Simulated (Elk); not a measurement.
## CsH (Fm-3m): optical spectra by all-electron TDDFT kernels and BSE

Wanted: ε₂ and ε(0) of CsH (Fm-3m) at five levels, with cost.

Main program and level: Elk 11.2.3 (patched build); PBEsol with a scissors shift, linear response and BSE, all-electron APW+lo.

The database entry behind the starting cell differs from later determinations by our own check (0.1 to 0.3 % short, probably kX units), so it need not match the best structure at ambient conditions.

## (1) Set-up

It takes space group Fm-3m (No. 225, cubic). The conventional cell has a = 6.376 Å, b = 6.376 Å, c = 6.376 Å, α = 90.00°, β = 90.00°, γ = 90.00°. Nearest to Cs lie 6 H at 3.19 Å. Nearest to H lie 6 Cs at 3.19 Å. Farther neighbours are not listed.

The cell and positions come from the Crystallography Open Database and are kept as given unless a step says otherwise. Spin-orbit coupling is left out unless a step names it.

## (2) Ground state

Contents of elk.in:

```
tasks
  0

xctype
  22

rgkmax
  8.5

gmaxvr
  18.0

lmaxapw
  10

lmaxo
  8

nxlo
  2

lorbcnd
  .true.

autolinengy
  .true.

tshift
  .false.

ngridk
  6 6 6

swidth
  0.0005

maxscl
  80

sppath
  './'

avec
  -0.0000000000 6.0244468853 6.0244468853
  6.0244468853 -0.0000000000 6.0244468853
  6.0244468853 6.0244468853 -0.0000000000

atoms
  2
  'Cs.in'
  1
  0.0000000000 0.0000000000 0.0000000000
  'H.in'
  1
  0.5000000000 0.5000000000 0.5000000000
```

Command:

```bash
OMP_NUM_THREADS=4 elk > log
```

Numbers of over 12 decimals in the logs are rounded to 6 here.

The program printed:

```text
┌─────────────────────────┐
│ Elk code version 11.2.3 │
└─────────────────────────┘

All units are atomic (Hartree, Bohr, etc.)

┌─────────────────────────────────────────────────┐
│ Ground-state run starting from atomic densities │
└─────────────────────────────────────────────────┘

Lattice vectors :
  -0.000000000       6.024446885       6.024446885
   6.024446885      -0.000000000       6.024446885
   6.024446885       6.024446885      -0.000000000

Reciprocal lattice vectors :
 -0.5214740396      0.5214740396      0.5214740396
  0.5214740396     -0.5214740396      0.5214740396
  0.5214740396      0.5214740396     -0.5214740396

Unit cell volume      :    437.3020719
Brillouin zone volume :   0.5672285347

Muffin-tin inner radius fraction :   0.1000000000E-01

Nuclei treated as point charges

Species : 1 (Cs)
 parameters loaded from : Cs.in
 name : caesium
 nuclear charge    :   -55.00000000
 electronic charge :    55.00000000
 atomic mass :    242271.8146
 muffin-tin radius :    2.800000000
 number of radial points in muffin-tin :   1393
 inner part over the whole radius :   0.9975634425E-02
 number on inner part of muffin-tin    :    996
 approximate nuclear radius :   0.9115647269E-04
 number of mesh points to nuclear radius :    503
 atomic positions (lattice), magnetic fields (Cartesian) :
  1 :   0.00000000  0.00000000  0.00000000    0.00000000  0.00000000  0.00000000

Species : 2 (H)
 parameters loaded from : H.in
 name : hydrogen
 nuclear charge    :   -1.000000000
 electronic charge :    1.000000000
 atomic mass :    1837.362221
 muffin-tin radius :    1.400000000
 number of radial points in muffin-tin :    393
 inner part over the whole radius :   0.9705542320E-02
 number on inner part of muffin-tin    :    258
 approximate nuclear radius :   0.2766748019E-04
 number of mesh points to nuclear radius :     78
 atomic positions (lattice), magnetic fields (Cartesian) :
  1 :   0.50000000  0.50000000  0.50000000    0.00000000  0.00000000  0.00000000

Total number of atoms per unit cell :    2
Total muffin-tin volume :    103.4463629
 ratio of muffin-tin to unit cell volume :   0.2365558490

Spin treatment :
 spin-unpolarised

Number of Bravais lattice symmetries :   48
Number of crystal symmetries         :   48
Crystal has inversion symmetry
Real symmetric eigensolver will be used

k-point grid :      6     6     6
k-point offset :    0.000000000       0.000000000       0.000000000
k-point set is reduced with full crystal symmetry group
Total number of k-points :       16

Muffin-tin radius times maximum |G+k| :    8.500000000
 using average radius
Maximum |G+k| for APW functions       :    4.047619048
Maximum (1/2)|G+k|²                   :    8.191609977
Maximum |G| for potential and density :    18.00000000
Constant for pseudocharge density :   13
 order of it for each species :   20  20
[...]
│ Loop number : 1 │
└─────────────────┘

Energies :
 Fermi                       :    -0.69854603738111E-01
 sum of occupied eigenvalues :     -4785.6883482672
 electron kinetic            :      8290.5307316793
 core electron kinetic       :      8052.6669472475
 Coulomb                     :     -15888.683943234
 Coulomb potential           :     -12826.582668857
 nuclear-nuclear             :     -580.70323798931
 electron-nuclear            :     -17795.145812413
 Hartree                     :      2487.1651071680
 Madelung                    :     -9475.3926088062
 xc potential                :     -249.63641108988
 exchange                    :     -186.49301132813
 correlation                 :     -3.384086
 electron entropic           :    -0.10361650718055E-11
 total energy                :     -7788.0303093216

Difference between fixed linearisation and Fermi energies (dlefe) :  -0.1733603152

Density of states at Fermi energy :   0.1999319727E-06
 (states/Hartree/unit cell)

Estimated indirect band gap :   0.1379489724
 from k-point 4 to k-point 4
Estimated direct band gap   :   0.1379489724
 at k-point 4

Charges :
 core                        :    36.00000000
 valence                     :    20.00000000
 interstitial                :    2.258126256
 muffin-tins (core leakage)
  species : 1 (Cs)
   atom 1                    :    52.88087802     (  0.1243467467E-04)
  species : 2 (H)
   atom 1                    :   0.8609957277     (   0.000000000    )
 total in muffin-tins        :    53.74187374
 total calculated charge     :    55.99998132
 total charge                :    56.00000000
 error                       :   0.1867543090E-04

[... loops left out ...]

┌──────────────────┐
│ Loop number : 19 │
└──────────────────┘

Energies :
 Fermi                       :     0.101020
 sum of occupied eigenvalues :     -4781.8225012378
 electron kinetic            :      8292.0209963943
 core electron kinetic       :      8052.7522724303
 Coulomb                     :     -15889.852827789
 Coulomb potential           :     -12824.057687119
 nuclear-nuclear             :     -580.70323798931
 electron-nuclear            :     -17799.758482955
 Hartree                     :      2490.6088931551
 Madelung                    :     -9477.8239842298
 xc potential                :     -249.78581051327
 exchange                    :     -186.52662931351
 correlation                 :     -3.390610
 electron entropic           :    -0.10361650718055E-11
 total energy                :     -7787.7490706826

Difference between fixed linearisation and Fermi energies (dlefe) :  -0.2426905886

Density of states at Fermi energy :   0.1999319630E-06
 (states/Hartree/unit cell)

Estimated indirect band gap :   0.7895017118E-01
 from k-point 4 to k-point 4
Estimated direct band gap   :   0.7895017118E-01
 at k-point 4

Charges :
 core                        :    36.00000000
 valence                     :    20.00000000
 interstitial                :    2.295481477
 muffin-tins (core leakage)
  species : 1 (Cs)
   atom 1                    :    53.01984572     (  0.1219838886E-04)
  species : 2 (H)
   atom 1                    :   0.6846728041     (   0.000000000    )
 total in muffin-tins        :    53.70451852
 total calculated charge     :    55.99998235
 total charge                :    56.00000000
 error                       :   0.1765225467E-04

┌──────────────────────────────┐
│ Self-consistent loop stopped │
└──────────────────────────────┘

Wrote STATE.OUT
```

Elapsed: 18 s, on 4 threads of Arm Neoverse V2, shared host; peak memory 0.25 GiB.

Gap 2.15 eV, least direct gap 2.15 eV on this mesh.

## (3) TB09 potential

The TB09 potential is fitted to give wider gaps than a GGA at the cost of a density functional; the difference of the two least direct gaps sets the scissors shift.

Edit elk.in of step 2 so:

```diff
@@ -4,3 +4,3 @@
 xctype
-  22
+  100 208 12
 
@@ -18,9 +18,3 @@
 
-nxlo
-  2
-
 lorbcnd
-  .true.
-
-autolinengy
   .true.
@@ -37,3 +31,12 @@
 maxscl
-  80
+  35
+
+mixtype
+  3
+
+epspot
+  1.e-5
+
+epsengy
+  1.0
```

Command:

```bash
OMP_NUM_THREADS=4 elk > log
```

The program printed:

```text
┌─────────────────────────┐
│ Elk code version 11.2.3 │
└─────────────────────────┘

All units are atomic (Hartree, Bohr, etc.)

┌─────────────────────────────────────────────────┐
│ Ground-state run starting from atomic densities │
└─────────────────────────────────────────────────┘

Lattice vectors :
  -0.000000000       6.024446885       6.024446885
   6.024446885      -0.000000000       6.024446885
   6.024446885       6.024446885      -0.000000000

Reciprocal lattice vectors :
 -0.5214740396      0.5214740396      0.5214740396
[...]
valence                     :    20.00000000
 interstitial                :    2.055990777
 muffin-tins (core leakage)
  species : 1 (Cs)
   atom 1                    :    53.10855670     (  0.1124461924E-04)
  species : 2 (H)
   atom 1                    :   0.8354525236     (   0.000000000    )
 total in muffin-tins        :    53.94400922
 total calculated charge     :    55.99998179
 total charge                :    56.00000000
 error                       :   0.1820670676E-04

Tran-Blaha '09 constant c :    1.310727023

┌──────────────────────────────┐
│ Self-consistent loop stopped │
└──────────────────────────────┘

Wrote STATE.OUT
[key lines of the parts left out:]
total energy                :     -7597.5419095866
```

Elapsed: 49 s, on 4 threads; peak memory 0.27 GiB.

Gap 4.40 eV, least direct gap 4.40 eV on this mesh. The potential's own target was not met, but the gap had settled. The shift taken is 2.255 eV.

## (4) Shifted mesh for spectra

Spectra converge faster on a mesh shifted off the symmetry points, so the states are solved again there.

Edit elk.in of step 3 so:

```diff
@@ -4,3 +4,3 @@
 xctype
-  100 208 12
+  22
 
@@ -18,3 +18,9 @@
 
+nxlo
+  2
+
 lorbcnd
+  .true.
+
+autolinengy
   .true.
@@ -25,3 +31,3 @@
 ngridk
-  6 6 6
+  4 4 4
 
@@ -31,12 +37,9 @@
 maxscl
-  35
+  80
 
-mixtype
-  3
+vkloff
+  0.05 0.15 0.25
 
-epspot
-  1.e-5
-
-epsengy
-  1.0
+nempty
+  10
```

Command:

```bash
OMP_NUM_THREADS=4 elk > log
```

The program printed:

```text
┌─────────────────────────┐
│ Elk code version 11.2.3 │
└─────────────────────────┘

All units are atomic (Hartree, Bohr, etc.)

┌─────────────────────────────────────────────────┐
│ Ground-state run starting from atomic densities │
└─────────────────────────────────────────────────┘

Lattice vectors :
  -0.000000000       6.024446885       6.024446885
   6.024446885      -0.000000000       6.024446885
   6.024446885       6.024446885      -0.000000000

Reciprocal lattice vectors :
 -0.5214740396      0.5214740396      0.5214740396
[...]
Charges :
 core                        :    36.00000000
 valence                     :    20.00000000
 interstitial                :    2.295285558
 muffin-tins (core leakage)
  species : 1 (Cs)
   atom 1                    :    53.01986174     (  0.1219842868E-04)
  species : 2 (H)
   atom 1                    :   0.6848526981     (   0.000000000    )
 total in muffin-tins        :    53.70471444
 total calculated charge     :    55.99998293
 total charge                :    56.00000000
 error                       :   0.1707201071E-04

┌──────────────────────────────┐
│ Self-consistent loop stopped │
└──────────────────────────────┘

Wrote STATE.OUT
[key lines of the parts left out:]
total energy                :     -7787.7490481842
```

The job ended after 50 s (4 threads; peak memory 0.27 GiB).

Gap 2.25 eV, least direct gap 2.25 eV on this mesh.

## (5) Independent particles

The simplest spectrum: a sum over transitions, no local fields.

Edit elk.in of step 4 so:

```diff
@@ -1,3 +1,4 @@
 tasks
-  0
+  120
+  121
 
@@ -33,8 +34,2 @@
 
-swidth
-  0.0005
-
-maxscl
-  80
-
 vkloff
@@ -44,2 +39,20 @@
   10
+
+swidth
+  0.00551
+
+scissor
+  0.08287
+
+gmaxrf
+  2.5
+
+wplot
+  268 100 0
+  0.0 0.4926
+
+optcomp
+  1 1
+  2 2
+  3 3
```

Command:

```bash
OMP_NUM_THREADS=4 elk > log
```

The program printed:

```text
┌─────────────────────────────────┐
│ Elk code version 11.2.3 started │
└─────────────────────────────────┘

Info(readinput): the functional depends on the density's gradient
 muffin-tin radial points multiplied by    2.00000
 (not where nrmtscf is given)

┌────────────────────┐
│ Current task : 120 │
└────────────────────┘

Info(genpmat): 1 of 64 k-points
Info(genpmat): 4 of 64 k-points
[... further progress lines ...]

Info(writepmat):
 momentum matrix elements written to file PMAT.OUT

┌────────────────────┐
│ Current task : 121 │
└────────────────────┘
Info(dielectric): 1 of 64 k-points
Info(dielectric): 2 of 64 k-points
[... further progress lines ...]

Info(dielectric):
 dielectric tensor written to EPSILON_ij.OUT
 optical conductivity written to SIGMA_ij.OUT
 for components
  i = 1, j = 1
  i = 2, j = 2
  i = 3, j = 3

┌──────────────────┐
│ Elk code stopped │
└──────────────────┘
```

Elapsed: 2.1 s, on 4 threads; peak memory 0.16 GiB; 6.6 s of CPU time.

ε(0) = 2.78, tallest peak 4.57 at 8.10 eV.

## (6) RPA with local fields

Local fields come in through the Hartree kernel.

Edit elk.in of step 5 so:

```diff
@@ -1,4 +1,3 @@
 tasks
-  120
-  121
+  320
 
@@ -47,3 +46,3 @@
 gmaxrf
-  2.5
+  1.5
 
@@ -57,2 +56,5 @@
   3 3
+
+fxctype
+  1
```

Command:

```bash
OMP_NUM_THREADS=4 elk > log
```

The program printed:

```text
┌─────────────────────────────────┐
│ Elk code version 11.2.3 started │
└─────────────────────────────────┘

Info(readinput): the functional depends on the density's gradient
 muffin-tin radial points multiplied by    2.00000
 (not where nrmtscf is given)

┌────────────────────┐
│ Current task : 320 │
└────────────────────┘
Info(tddftlr): 1 of 64 k-points
Info(tddftlr): 2 of 64 k-points
[... further progress lines ...]

Info(tddftlr):
 Dielectric tensor written to EPSILON_TDDFT_ij.OUT
 Inverse written to EPSINV_TDDFT_ij.OUT
 Macroscopic part written to EPSM_TDDFT_ij.OUT
 for components
  i = 1, j = 1
  i = 2, j = 2
  i = 3, j = 3

 Faraday angle parameters Δδ and Δβ written to FARADAY.OUT
 MOKE Kerr angle written to KERR_TDDFT.OUT
 Magnetic linear dichroism (MLD) spectrum written to MLD.OUT

 Note that the q-vector is zero and therefore the head of the
 tensor is a 3 × 3 matrix and the wings are 3 × ngrf matrices

┌──────────────────┐
│ Elk code stopped │
└──────────────────┘
```

Elapsed: 5.7 s, on 4 threads; peak memory 0.18 GiB; 20 s of CPU time.

ε(0) = 2.46, tallest peak 3.95 at 8.20 eV.

## (7) Bootstrap kernel

The bootstrap kernel is long-ranged and tied to the screening, and can bind an exciton.

Edit elk.in of step 6 so:

```diff
@@ -58,3 +58,3 @@
 fxctype
-  1
+  210
```

Command:

```bash
OMP_NUM_THREADS=4 elk > log
```

The program printed:

```text
┌─────────────────────────────────┐
│ Elk code version 11.2.3 started │
└─────────────────────────────────┘

Info(readinput): the functional depends on the density's gradient
 muffin-tin radial points multiplied by    2.00000
 (not where nrmtscf is given)

┌────────────────────┐
│ Current task : 320 │
└────────────────────┘
Info(tddftlr): 1 of 64 k-points
Info(tddftlr): 2 of 64 k-points
[... further progress lines ...]
Info(tddftlr): done 10 bootstrap iterations
 head of matrix v⁻¹⸍² f_xc v⁻¹⸍² :   0.2612577473
  multiplied by -4π gives α :   -3.283061679

Info(tddftlr):
 Dielectric tensor written to EPSILON_TDDFT_ij.OUT
 Inverse written to EPSINV_TDDFT_ij.OUT
 Macroscopic part written to EPSM_TDDFT_ij.OUT
 for components
  i = 1, j = 1
  i = 2, j = 2
  i = 3, j = 3

 Faraday angle parameters Δδ and Δβ written to FARADAY.OUT
 MOKE Kerr angle written to KERR_TDDFT.OUT
 Magnetic linear dichroism (MLD) spectrum written to MLD.OUT

 Note that the q-vector is zero and therefore the head of the
 tensor is a 3 × 3 matrix and the wings are 3 × ngrf matrices

┌──────────────────┐
│ Elk code stopped │
└──────────────────┘
```

Elapsed: 5.9 s, on 4 threads; peak memory 0.18 GiB; 21 s of CPU time.

ε(0) = 2.90, tallest peak 5.35 at 5.70 eV.

## (8) Adiabatic LDA kernel

A local kernel lacks the 1/q² term that binds excitons in a solid.

Edit elk.in of step 7 so:

```diff
@@ -58,3 +58,3 @@
 fxctype
-  210
+  3
```

Command:

```bash
OMP_NUM_THREADS=4 elk > log
```

The program printed:

```text
┌─────────────────────────────────┐
│ Elk code version 11.2.3 started │
└─────────────────────────────────┘

Info(readinput): the functional depends on the density's gradient
 muffin-tin radial points multiplied by    2.00000
 (not where nrmtscf is given)

┌────────────────────┐
│ Current task : 320 │
└────────────────────┘
Info(tddftlr): 1 of 64 k-points
Info(tddftlr): 2 of 64 k-points
[... further progress lines ...]

Info(tddftlr):
 Dielectric tensor written to EPSILON_TDDFT_ij.OUT
 Inverse written to EPSINV_TDDFT_ij.OUT
 Macroscopic part written to EPSM_TDDFT_ij.OUT
 for components
  i = 1, j = 1
  i = 2, j = 2
  i = 3, j = 3

 Faraday angle parameters Δδ and Δβ written to FARADAY.OUT
 MOKE Kerr angle written to KERR_TDDFT.OUT
 Magnetic linear dichroism (MLD) spectrum written to MLD.OUT

 Note that the q-vector is zero and therefore the head of the
 tensor is a 3 × 3 matrix and the wings are 3 × ngrf matrices

┌──────────────────┐
│ Elk code stopped │
└──────────────────┘
```

The job ended after 7.6 s (4 threads; peak memory 0.18 GiB; 22 s of CPU time).

ε(0) = 2.60, tallest peak 4.52 at 8.15 eV.

## (9) Inverse dielectric matrix

The static inverse dielectric matrix screens the electron-hole attraction in the next steps.

Edit elk.in of step 8 so:

```diff
@@ -1,3 +1,3 @@
 tasks
-  320
+  180
 
@@ -46,3 +46,3 @@
 gmaxrf
-  1.5
+  2.5
 
@@ -56,5 +56,2 @@
   3 3
-
-fxctype
-  3
```

Command:

```bash
OMP_NUM_THREADS=4 elk > log
```

The program printed:

```text
┌─────────────────────────────────┐
│ Elk code version 11.2.3 started │
└─────────────────────────────────┘

Info(readinput): the functional depends on the density's gradient
 muffin-tin radial points multiplied by    2.00000
 (not where nrmtscf is given)

┌────────────────────┐
│ Current task : 180 │
└────────────────────┘

Info(epsinv): 1 of 8 q-points
Info(epsinv): 2 of 8 q-points
[... further progress lines ...]

Info(writeepsinv):
 inverse RPA dielectric function, ϵ⁻¹(G,G',q,w), written to EPSINV.OUT

┌──────────────────┐
│ Elk code stopped │
└──────────────────┘
```

It took 63 s on 4 threads; peak memory 0.18 GiB; 4.1 min of CPU time.

## (10) BSE

Light makes an electron and a hole together. The Bethe-Salpeter equation adds their screened attraction and their exchange, in a window of bands around the gap.

Edit elk.in of step 9 so:

```diff
@@ -1,3 +1,5 @@
 tasks
-  180
+  185
+  186
+  187
 
@@ -57,2 +59,8 @@
 
+nvbse
+  3
+
+ncbse
+  3
+
 sppath
```

Command:

```bash
OMP_NUM_THREADS=4 elk > log
```

The program printed:

```text
┌─────────────────────────────────┐
│ Elk code version 11.2.3 started │
└─────────────────────────────────┘

Info(readinput): the functional depends on the density's gradient
 muffin-tin radial points multiplied by    2.00000
 (not where nrmtscf is given)

┌────────────────────┐
│ Current task : 185 │
└────────────────────┘

Info(writehmlbse): setting up BSE Hamiltonian matrix
Info(hmlxbse): 1 of 64 k-points
Info(hmlxbse): 3 of 64 k-points
[... further progress lines ...]

Info(writehmlbse): BSE Hamiltonian matrix written to HMLBSE.OUT

┌────────────────────┐
│ Current task : 186 │
└────────────────────┘
Info(writeevbse): diagonalising the BSE Hamiltonian matrix

Info(writeevbse):
 BSE eigenvectors and eigenvalues written to EVBSE.OUT
 BSE eigenvalues written to EIGVAL_BSE.OUT

┌────────────────────┐
│ Current task : 187 │
└────────────────────┘

Info(dielectric_bse):
 dielectric tensor written to EPSILON_BSE_ij.OUT
 for components
  i = 1, j = 1
  i = 2, j = 2
  i = 3, j = 3

┌──────────────────┐
│ Elk code stopped │
└──────────────────┘
```

It took 48 s on 4 threads; peak memory 0.2 GiB.

ε(0) = 2.64, tallest peak 5.08 at 3.55 eV; lowest state 3.527 eV.

The ε₂, BSE has structure finer than the step of the table below, so its rows give means over 0.5 eV, whole bins alone (the curve runs from 0 to 13.4 eV). Peaks (eV: height): 3.55: 5.08, 4.50: 5.00, 6.00: 3.93, 6.95: 2.74, 11.35: 3.74, 12.05: 3.05.

Broadening 0.15 eV; scissors 2.26 eV from TB09; shifted mesh; transition window only; mean of xx, yy and zz. Limits: finite bands, cutoff and mesh; exciton not shown settled in the k mesh. Table of ε₂, BSE by photon energy; means over each step:

photon energy (eV), ε₂, BSE and a bar:
```
      0.5       0.01 
      1.0       0.02 
      1.5       0.04 
      2.0       0.07 #
      2.5       0.15 #
      3.0       0.51 ####
      3.5       3.20 ############################
      4.0       1.17 ##########
      4.5       3.37 ##############################
      5.0       1.65 ###############
      5.5       1.18 ##########
      6.0       3.00 ###########################
      6.5       1.72 ###############
      7.0       2.04 ##################
      7.5       0.62 #####
      8.0       0.30 ###
      8.5       0.14 #
      9.0       0.08 #
      9.5       0.09 #
     10.0       0.12 #
     10.5       0.19 ##
     11.0       0.97 #########
     11.5       2.17 ###################
     12.0       2.05 ##################
     12.5       1.31 ############
     13.0       0.76 #######
```

[end of part 1 of 2]

[Paths, hosts, dates, memory and timing lines, banners, echoed tables and standing remarks are left out of the program output.]

[Logs are printed without paths, hosts, clocks, repeated set-up lines and the standing remarks that a program may print on its own settings, such as how far it seeks lower states.]

[Runs of the session that timed out or met a known fault of the program may be left out.]

[Hosts, paths, dates, database ids (printed as entryN), source tags and the programs' standing remarks are cut or masked in the printed files.]
